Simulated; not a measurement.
Computed results, one entry a study.

```xyz
5
Lattice="-2.085 2.085 4.917 2.085 -2.085 4.917 2.085 2.085 -4.917" Properties=species:S:1:pos:R:3 pbc="T T T" subject="Electron–phonon scattering in CaSi3Ir (I4mm)" method="DFT PBEsol, scalar-relativistic, plane waves, PAW" program="unnamed code" settings_of_one_run="cutoff 420 eV, 12×12×12 k-mesh, Methfessel-Paxton occupations, smearing width 0.2 eV, 20×20×20 scattering mesh, 4×4×4 q-mesh" cost="5 runs, 5.1 min in all on 1 × NVIDIA GB200 with 16 threads of Arm Neoverse V2, shared host (the runs of this entry)" notes="No spin–orbit coupling, which matters for Ir. In the run quoted no mode is imaginary at the wavevectors of the 4×4×4 mesh; wavevectors off that mesh are interpolated. Only scattering by harmonic phonons counts; impurities, grain boundaries and thermal expansion are left out." run="PBEsol, q 4×4×4, k 12×12×12, scattering 20×20×20" coupling_constant_lambda="0.554" log_mean_phonon_energy_omega_log="19.7 meV" states_at_the_fermi_level="0.959 states/eV/spin/cell" resistivity_at_300_k="31.7, 31.7, 25.6 μΩ cm (xx, yy, zz)" drude_plasma_energy="4.29, 4.29, 4.82 eV (xx, yy, zz)" resistivity_times_mean_free_path="16.4, 16.4, 13.0 × 10⁻¹⁶ Ω m² (xx, yy, zz)" hall_coefficient_at_300_k="33, 33, 19 (field along x, y, z) × 10⁻¹¹ m³/C" change_between_its_two_finest_scattering_meshes="λ 2 %, resistivity at 300 K 3 %" time_of_that_run="3.7 min"
Ca    0.000    0.000    9.829
Si    0.000    0.000    4.025
Si    2.085    0.000    2.548
Si    0.000    2.085    2.548
Ir    0.000    0.000    6.361
```

[Logs are printed without paths, hosts, clocks, repeated set-up lines and the standing remarks that a program may print on its own settings, such as how far it seeks lower states.]

[Hosts, paths, dates, database ids (printed as entryN), source tags and the programs' standing remarks are cut or masked in the printed files.]
